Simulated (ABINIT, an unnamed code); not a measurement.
# Quasiparticle gap of Al3BC (P6_3/mmc) in ABINIT, part 2 of 3

Aim: the G0W0 gap of Al3BC (P6_3/mmc) on PBEsol, step by step.

ABINIT 10.8.3; PBEsol and many-body steps on it, plane waves. Known limits of the many-body steps: not at the basis limit; coarse k mesh.

So far. Step 2 (Ground state): The gap is indirect, with the least direct gap 1.24 eV higher.

## Step 3: Bands along the symmetry lines

Level of this step: DFT, PBEsol, plane waves, norm-conserving pseudopotentials (ABINIT).

The cheap functional maps the bands first; the places of the edges decide which points the dearer methods must see.

The input, run.abi:

```
acell 3*1.0 Angstrom
rprim 
  3.481176662135 0.000000000017 0.000000000000
  -1.740588331082 3.014787424462 0.000000000000
  0.000000000000 0.000000000000 11.468372060000
ntypat 3
znucl 13 5 6
natom 10
typat 1 1 1 1 1 1 2 2 3 3
xred 
  0.666666666667 0.333333333333 0.924244960000
  0.333333333333 0.666666666667 0.075755040000
  0.333333333333 0.666666666667 0.424244960000
  0.666666666667 0.333333333333 0.575755040000
  0.000000000000 0.000000000000 0.750000000000
  0.000000000000 0.000000000000 0.250000000000
  0.000000000000 0.000000000000 0.000000000000
  0.000000000000 0.000000000000 0.500000000000
  0.333333333333 0.666666666667 0.250000000000
  0.666666666667 0.333333333333 0.750000000000
pp_dirpath "pseudos"
pseudos "Al.upf, B.upf, C.upf"
ecut 37
iscf -2
irdden 1
kptopt 0
nkpt 39
kpt 
  0.00000000 0.00000000 0.00000000
  0.12500000 0.00000000 0.00000000
  0.25000000 0.00000000 0.00000000
  0.37500000 0.00000000 0.00000000
  0.50000000 0.00000000 0.00000000
  0.45833333 0.08333333 0.00000000
  0.41666666 0.16666666 0.00000000
  0.37500000 0.25000000 0.00000000
  0.33333333 0.33333333 0.00000000
  0.25000000 0.25000000 0.00000000
  0.16666666 0.16666666 0.00000000
  0.08333333 0.08333333 0.00000000
  0.00000000 0.00000000 0.00000000
  0.00000000 0.00000000 0.12500000
  0.00000000 0.00000000 0.25000000
  0.00000000 0.00000000 0.37500000
  0.00000000 0.00000000 0.50000000
  0.12500000 0.00000000 0.50000000
  0.25000000 0.00000000 0.50000000
  0.37500000 0.00000000 0.50000000
  0.50000000 0.00000000 0.50000000
  0.45833333 0.08333333 0.50000000
  0.41666666 0.16666666 0.50000000
  0.37500000 0.25000000 0.50000000
  0.33333333 0.33333333 0.50000000
  0.25000000 0.25000000 0.50000000
  0.16666666 0.16666666 0.50000000
  0.08333333 0.08333333 0.50000000
  0.00000000 0.00000000 0.50000000
  0.50000000 0.00000000 0.50000000
  0.50000000 0.00000000 0.37500000
  0.50000000 0.00000000 0.25000000
  0.50000000 0.00000000 0.12500000
  0.50000000 -0.00000000 0.00000000
  0.33333333 0.33333333 0.50000000
  0.33333333 0.33333333 0.37500000
  0.33333333 0.33333333 0.25000000
  0.33333333 0.33333333 0.12500000
  0.33333333 0.33333333 0.00000000
istwfk *1
nband 23
nbdbuf 2
tolwfr 1e-08
nstep 40
prtwf 0
prtvol 0
indata_prefix "in"
outdata_prefix "out"
tmpdata_prefix "tmp"
```

Command:

```sh
$ OMP_NUM_THREADS=1 mpirun -n 4 abinit run.abi > log
```

Numbers of over 12 decimals in the logs are rounded to 6 here.

Log:

```text
.Version 10.8.3 of ABINIT. v10.8.2 released Aug 2026.

 Symmetries : space group P6_3/m m c (#194); Bravais hP (primitive hexag.)
[... echo of the input left out ...]
== DATASET  1 ==================================================================
-   mpi_nproc: 4, omp_nthreads: 1 (-1 if OMP is not activated)

--- !DatasetInfo
iteration_state: {dtset: 1, }
dimensions: {natom: 10, nkpt: 39, mband: 23, nsppol: 1, nspinor: 1, nspden: 1, mpw: 8811, }
cutoff_energies: {ecut:  37.0, pawecutdg:  -1.0, }
electrons: {nelect:   3.20000000E+01, charge:   0.00000000E+00, occopt:   1.00000000E+00, tsmear:   1.00000000E-02, }

 Real(R)+Recip(G) space primitive vectors, cartesian coordinates (Bohr,Bohr^-1):
 R(1)=  6.5784705  0.0000000  0.0000000  G(1)=  0.1520110  0.0877636  0.0000000
 R(2)= -3.2892352  5.6971226  0.0000000  G(2)=  0.0000000  0.1755272  0.0000000
 R(3)=  0.0000000  0.0000000 21.6720823  G(3)=  0.0000000  0.0000000  0.0461423
 Unit cell volume ucvol=  8.1223394E+02 bohr^3
 Angles (23,13,12)=  9.00000000E+01  9.00000000E+01  1.20000000E+02 degrees

 getcut: wavevector=  0.0000  0.0000  0.0000  ngfft=  40  40 120
         ecut(hartree)=     37.000   => boxcut(ratio)=   2.02216

--- Pseudopotential description ------------------------------------------------
- Al Generated using ONCVPSP code by D. R. Hamann
- 13.00000   3.00000  180301                  znucl, zion, pspdat
12 -116133 2 -1 1876                          pspcod,pspxc,lmax,lloc,mmax
     nproj     2     2     2
  pspatm : epsatm=    0.68509285
         --- l  ekb(1:nproj) -->
             0    5.834965    0.726662
             1    6.225605    0.924840
             2   -2.432733   -0.548689
 pspatm: atomic psp has been read  and splines computed

- B Generated using ONCVPSP code by D. R. Hamann
-  5.00000   3.00000  180301                  znucl, zion, pspdat
12 -116133 1 -1 1534                          pspcod,pspxc,lmax,lloc,mmax
     nproj     2     2     0
  pspatm : epsatm=    3.20154509
         --- l  ekb(1:nproj) -->
[...]
pspatm: atomic psp has been read  and splines computed

- C Generated using ONCVPSP code by D. R. Hamann
-  6.00000   4.00000  180301                  znucl, zion, pspdat
12 -116133 1 -1 1248                          pspcod,pspxc,lmax,lloc,mmax
     nproj     2     2     0
  pspatm : epsatm=    4.34909242
         --- l  ekb(1:nproj) -->
[...]
pspatm: atomic psp has been read  and splines computed

--------------------------------------------------------------------------------

================================================================================
 prteigrs : about to open file out_EIG
 Non-SCF case, kpt    1 (  0.00000  0.00000  0.00000), residuals and eigenvalues=
  2.75E-09  6.88E-09  3.36E-09  4.89E-09  5.59E-09  5.11E-09  8.86E-09  4.03E-09
  6.76E-09  6.03E-09  6.38E-09  3.15E-09  3.85E-09  7.78E-09  4.43E-09  9.31E-09
[...]
--- !ResultsGS
iteration_state: {dtset: 1, }
comment   : Summary of ground state results
lattice_vectors:
- [  6.5784705,   0.0000000,   0.0000000, ]
- [ -3.2892352,   5.6971226,   0.0000000, ]
- [  0.0000000,   0.0000000,  21.6720823, ]
lattice_lengths: [   6.57847,    6.57847,   21.67208, ]
lattice_angles: [ 90.000,  90.000, 120.000, ] # degrees, (23, 13, 12)
lattice_volume:   8.1223394E+02
convergence: {deltae:  0.000E+00, res2:  0.000E+00, residm:  9.973E-09, diffor:  0.000E+00, }
etotal    :  -3.18361975E+01
entropy   :   0.00000000E+00
fermie    :   2.93545183E-01
cartesian_stress_tensor: null
pressure_GPa: null
xred      :
- [  6.6667E-01,   3.3333E-01,   9.2424E-01, Al]
- [  3.3333E-01,   6.6667E-01,   7.5755E-02, Al]
- [  3.3333E-01,   6.6667E-01,   4.2424E-01, Al]
- [  6.6667E-01,   3.3333E-01,   5.7576E-01, Al]
- [  0.0000E+00,   0.0000E+00,   7.5000E-01, Al]
- [  0.0000E+00,   0.0000E+00,   2.5000E-01, Al]
- [  0.0000E+00,   0.0000E+00,   0.0000E+00,  B]
- [  0.0000E+00,   0.0000E+00,   5.0000E-01,  B]
- [  3.3333E-01,   6.6667E-01,   2.5000E-01,  C]
- [  6.6667E-01,   3.3333E-01,   7.5000E-01,  C]
cartesian_forces: null
force_length_stats: {min: null, max: null, mean: null, }

 Integrated electronic density in atomic spheres:
 ------------------------------------------------
 Atom  Sphere_radius  Integrated_density
[...]
================================================================================

 ----iterations are completed or convergence reached----

 Mean square residual over all n,k,spin=   59.307E-10; max=  99.732E-10
 reduced coordinates (array xred) for   10 atoms
[...]
0.333333333333      0.666666666667      0.250000000000
       0.666666666667      0.333333333333      0.750000000000

 cartesian coordinates (angstrom) at end:
    1      1.740588     1.004929    10.599585
    2     -9.67e-12     2.009858     0.868787
    3     -9.67e-12     2.009858     4.865399
[...]
9     -9.67e-12     2.009858     2.867093
   10      1.740588     1.004929     8.601279
 length scales=  1.889726125908  1.889726125908  1.889726125908 bohr
              =  1.000000000000  1.000000000000  1.000000000000 angstroms
 prteigrs : about to open file out_EIG
 Eigenvalues (hartree) for nkpt=  39  k points:
 kpt#   1, nband= 23, wtk=  1.00000, kpt=  0.0000  0.0000  0.0000 (reduced coord)
[...]
kpt#   2, nband= 23, wtk=  1.00000, kpt=  0.1250  0.0000  0.0000 (reduced coord)
[...]
kpt#   3, nband= 23, wtk=  1.00000, kpt=  0.2500  0.0000  0.0000 (reduced coord)
[...]
kpt#  38, nband= 23, wtk=  1.00000, kpt=  0.3333  0.3333  0.1250 (reduced coord)
[...]
0.35295    0.35295    0.37651    0.40557    0.40557    0.48525    0.52171
 kpt#  39, nband= 23, wtk=  1.00000, kpt=  0.3333  0.3333  0.0000 (reduced coord)
  -0.12721   -0.12721   -0.00635    0.01561    0.04617    0.05155    0.05155    0.05891
   0.05891    0.10899    0.12225    0.12225    0.14720    0.14720    0.17543    0.27285
   0.35807    0.35807    0.37094    0.39883    0.39883    0.49253    0.52870

== END DATASET(S) ==============================================================
================================================================================

 -outvars: echo values of variables after computation  --------
            nband          23
             nkpt          39
          spgroup         194
 [... the other variables as echoed above ...]

 Calculation completed.
```

This step gave:

| Item | Value |
| --- | --- |
| gap | 0.3706 eV |
| k of the valence top | 0, 0, 0 |
| k of the conduction bottom | 0.5, 0, 0 |
| least direct gap | 1.610 eV |

The gap is 0.371 eV, as in the run before at this level.

The electronic bands at the labelled points (eV, zero at the top of the highest filled band):

```
    point  band 13  band 14  band 15  band 16  band 17  band 18  band 19  band 20
        Γ    -0.13    -0.13     0.00     0.00     1.61     3.47     3.89     3.89
  halfway    -2.34    -1.41    -1.19    -0.89     1.69     2.49     2.51     3.20
        M    -2.39    -2.17    -1.49    -1.32     0.37     0.72     1.50     2.15
  halfway    -3.67    -2.90    -2.60    -0.90     1.08     1.63     2.52     2.93
        K    -3.98    -3.98    -3.21    -0.56     1.76     1.76     2.11     2.86
  halfway    -2.54    -2.27    -1.96    -1.18     2.27     2.97     3.30     3.48
        Γ    -0.13    -0.13     0.00     0.00     1.61     3.47     3.89     3.89
  halfway    -0.11    -0.11    -0.02    -0.02     1.95     3.12     3.94     3.94
        A    -0.07    -0.07    -0.07    -0.07     2.55     2.55     4.05     4.05
  halfway    -1.60    -1.60    -1.14    -1.14     2.05     2.05     2.74     2.74
        L    -2.41    -2.41    -1.81    -1.81     0.86     0.86     2.17     2.17
  halfway    -3.24    -3.24    -2.05    -2.05     1.66     1.66     2.83     2.83
        H    -3.53    -3.53    -1.94    -1.94     1.10     1.10     3.70     3.70
  halfway    -2.46    -2.46    -1.40    -1.40     2.73     2.73     3.24     3.24
        A    -0.07    -0.07    -0.07    -0.07     2.55     2.55     4.05     4.05
jump to L    -2.41    -2.41    -1.81    -1.81     0.86     0.86     2.17     2.17
  halfway    -2.52    -2.05    -1.76    -1.58     0.53     1.09     1.42     2.34
        M    -2.39    -2.17    -1.49    -1.32     0.37     0.72     1.50     2.15
jump to H    -3.53    -3.53    -1.94    -1.94     1.10     1.10     3.70     3.70
  halfway    -3.72    -3.72    -2.79    -1.04     1.37     1.37     2.64     3.42
        K    -3.98    -3.98    -3.21    -0.56     1.76     1.76     2.11     2.86
```

## Step 4: Empty states on the mesh, 3×3×1 mesh, 81 bands

The sums over transitions need many empty states on a uniform mesh; this step solves for them.

The input, run.abi:

```
acell 3*1.0 Angstrom
rprim 
  3.481176662135 0.000000000017 0.000000000000
  -1.740588331082 3.014787424462 0.000000000000
  0.000000000000 0.000000000000 11.468372060000
ntypat 3
znucl 13 5 6
natom 10
typat 1 1 1 1 1 1 2 2 3 3
xred 
  0.666666666667 0.333333333333 0.924244960000
  0.333333333333 0.666666666667 0.075755040000
  0.333333333333 0.666666666667 0.424244960000
  0.666666666667 0.333333333333 0.575755040000
  0.000000000000 0.000000000000 0.750000000000
  0.000000000000 0.000000000000 0.250000000000
  0.000000000000 0.000000000000 0.000000000000
  0.000000000000 0.000000000000 0.500000000000
  0.333333333333 0.666666666667 0.250000000000
  0.666666666667 0.333333333333 0.750000000000
pp_dirpath "pseudos"
pseudos "Al.upf, B.upf, C.upf"
ecut 37
ngkpt 3 3 1
nshiftk 1
shiftk 0 0 0
kptopt 1
chksymbreak 0
iscf -2
irdden 1
istwfk *1
nband 81
nbdbuf 6
tolwfr 1e-09
nstep 60
prtvol 0
indata_prefix "in"
outdata_prefix "out"
tmpdata_prefix "tmp"
```

Log:

```text
.Version 10.8.3 of ABINIT. v10.8.2 released Aug 2026.

 Symmetries : space group P6_3/m m c (#194); Bravais hP (primitive hexag.)
[... echo of the input left out ...]
== DATASET  1 ==================================================================
-   mpi_nproc: 4, omp_nthreads: 1 (-1 if OMP is not activated)
-    --> not optimal distribution: autoparal keyword recommended in input file <--

--- !DatasetInfo
iteration_state: {dtset: 1, }
dimensions: {natom: 10, nkpt: 3, mband: 81, nsppol: 1, nspinor: 1, nspden: 1, mpw: 8811, }
cutoff_energies: {ecut:  37.0, pawecutdg:  -1.0, }
electrons: {nelect:   3.20000000E+01, charge:   0.00000000E+00, occopt:   1.00000000E+00, tsmear:   1.00000000E-02, }

 Real(R)+Recip(G) space primitive vectors, cartesian coordinates (Bohr,Bohr^-1):
 R(1)=  6.5784705  0.0000000  0.0000000  G(1)=  0.1520110  0.0877636  0.0000000
 R(2)= -3.2892352  5.6971226  0.0000000  G(2)=  0.0000000  0.1755272  0.0000000
 R(3)=  0.0000000  0.0000000 21.6720823  G(3)=  0.0000000  0.0000000  0.0461423
 Unit cell volume ucvol=  8.1223394E+02 bohr^3
 Angles (23,13,12)=  9.00000000E+01  9.00000000E+01  1.20000000E+02 degrees

 getcut: wavevector=  0.0000  0.0000  0.0000  ngfft=  40  40 120
         ecut(hartree)=     37.000   => boxcut(ratio)=   2.02216

--- Pseudopotential description ------------------------------------------------
- Al Generated using ONCVPSP code by D. R. Hamann
- 13.00000   3.00000  180301                  znucl, zion, pspdat
12 -116133 2 -1 1876                          pspcod,pspxc,lmax,lloc,mmax
     nproj     2     2     2
  pspatm : epsatm=    0.68509285
         --- l  ekb(1:nproj) -->
             0    5.834965    0.726662
             1    6.225605    0.924840
             2   -2.432733   -0.548689
 pspatm: atomic psp has been read  and splines computed

- B Generated using ONCVPSP code by D. R. Hamann
-  5.00000   3.00000  180301                  znucl, zion, pspdat
12 -116133 1 -1 1534                          pspcod,pspxc,lmax,lloc,mmax
     nproj     2     2     0
  pspatm : epsatm=    3.20154509
         --- l  ekb(1:nproj) -->
[...]
pspatm: atomic psp has been read  and splines computed

- C Generated using ONCVPSP code by D. R. Hamann
-  6.00000   4.00000  180301                  znucl, zion, pspdat
12 -116133 1 -1 1248                          pspcod,pspxc,lmax,lloc,mmax
     nproj     2     2     0
  pspatm : epsatm=    4.34909242
         --- l  ekb(1:nproj) -->
[...]
pspatm: atomic psp has been read  and splines computed

--------------------------------------------------------------------------------

================================================================================
 prteigrs : about to open file out_EIG
 Non-SCF case, kpt    1 (  0.00000  0.00000  0.00000), residuals and eigenvalues=
  2.82E-10  2.95E-10  9.87E-10  2.00E-10  3.54E-10  2.94E-10  8.26E-10  3.74E-10
[...]
7.83E-05
 -2.1121E-01 -1.9755E-01 -1.3511E-01 -8.7292E-02  2.5310E-03  1.1062E-01
  1.4653E-01  2.1120E-01  2.1120E-01  2.1288E-01  2.1288E-01  2.7080E-01
  2.8866E-01  2.8866E-01  2.9355E-01  2.9355E-01  3.5271E-01  4.2115E-01
[...]
1.1858E+00  1.1858E+00  1.1937E+00  1.1937E+00  1.2049E+00  1.2351E+00
  1.2351E+00  1.2971E+00  1.2971E+00  1.3309E+00  1.3653E+00  1.3674E+00
[...]
prteigrs : prtvol=0 or 1, do not print more k-points.

--- !ResultsGS
iteration_state: {dtset: 1, }
comment   : Summary of ground state results
lattice_vectors:
- [  6.5784705,   0.0000000,   0.0000000, ]
- [ -3.2892352,   5.6971226,   0.0000000, ]
- [  0.0000000,   0.0000000,  21.6720823, ]
lattice_lengths: [   6.57847,    6.57847,   21.67208, ]
lattice_angles: [ 90.000,  90.000, 120.000, ] # degrees, (23, 13, 12)
lattice_volume:   8.1223394E+02
convergence: {deltae:  0.000E+00, res2:  0.000E+00, residm:  9.963E-10, diffor:  0.000E+00, }
etotal    :  -3.18361975E+01
entropy   :   0.00000000E+00
fermie    :   2.93545183E-01
cartesian_stress_tensor: null
pressure_GPa: null
xred      :
- [  6.6667E-01,   3.3333E-01,   9.2424E-01, Al]
- [  3.3333E-01,   6.6667E-01,   7.5755E-02, Al]
- [  3.3333E-01,   6.6667E-01,   4.2424E-01, Al]
- [  6.6667E-01,   3.3333E-01,   5.7576E-01, Al]
- [  0.0000E+00,   0.0000E+00,   7.5000E-01, Al]
- [  0.0000E+00,   0.0000E+00,   2.5000E-01, Al]
- [  0.0000E+00,   0.0000E+00,   0.0000E+00,  B]
- [  0.0000E+00,   0.0000E+00,   5.0000E-01,  B]
- [  3.3333E-01,   6.6667E-01,   2.5000E-01,  C]
- [  6.6667E-01,   3.3333E-01,   7.5000E-01,  C]
cartesian_forces: null
force_length_stats: {min: null, max: null, mean: null, }

 Integrated electronic density in atomic spheres:
 ------------------------------------------------
 Atom  Sphere_radius  Integrated_density
[...]
================================================================================

 ----iterations are completed or convergence reached----

 Mean square residual over all n,k,spin=   54.886E-11; max=  99.634E-11
 reduced coordinates (array xred) for   10 atoms
[...]
0.333333333333      0.666666666667      0.250000000000
       0.666666666667      0.333333333333      0.750000000000

 cartesian coordinates (angstrom) at end:
    1      1.740588     1.004929    10.599585
    2     -9.67e-12     2.009858     0.868787
    3     -9.67e-12     2.009858     4.865399
[...]
9     -9.67e-12     2.009858     2.867093
   10      1.740588     1.004929     8.601279
 length scales=  1.889726125908  1.889726125908  1.889726125908 bohr
              =  1.000000000000  1.000000000000  1.000000000000 angstroms
 prteigrs : about to open file out_EIG
 Eigenvalues (hartree) for nkpt=   3  k points:
 kpt#   1, nband= 81, wtk=  0.11111, kpt=  0.0000  0.0000  0.0000 (reduced coord)
[...]
1.12237    1.17020    1.18575    1.18575    1.19366    1.19366    1.20493    1.23513
   1.23513    1.29712    1.29712    1.33087    1.36526    1.36741    1.36752    1.38493
   1.38719
 prteigrs : prtvol=0 or 1, do not print more k-points.

== END DATASET(S) ==============================================================
================================================================================

 -outvars: echo values of variables after computation  --------
            nband          81
             nkpt           3
          spgroup         194
 [... the other variables as echoed above ...]

 Calculation completed.
```

This step gave:

| Property | Result |
| --- | --- |
| gap | 1.055 eV |
| k of the valence top | 0, 0, 0 |
| k of the conduction bottom | 0.3333, 0, 0 |
| least direct gap | 1.610 eV |
| k points computed | 3 |
| lowest point of the top converged band, above the valence top | 25.20 eV |

On this mesh the gap is 1.055 eV. The earlier step found 0.371 eV, so this mesh misses an edge.

(Part 2 of 3 ends here.)

[Paths, hosts, dates, memory and timing lines, banners, echoed tables and standing remarks are left out of the program output.]

[Logs are printed without paths, hosts, clocks, repeated set-up lines and the standing remarks that a program may print on its own settings, such as how far it seeks lower states.]

[Runs of the session that timed out or met a known fault of the program may be left out.]

[Hosts, paths, dates, database ids (printed as entryN), source tags and the programs' standing remarks are cut or masked in the printed files.]

[G0W0 gaps are taken among the corrected bands and points alone; a level outside them can change the order at an edge.]

[Where the unnamed code stands beside ABINIT at settings called matched, ABINIT's density can come from a denser mesh and the files from another edition; pairs whose starting gaps differed by over 0.03 eV were left out, so agreement reads better than it is.]
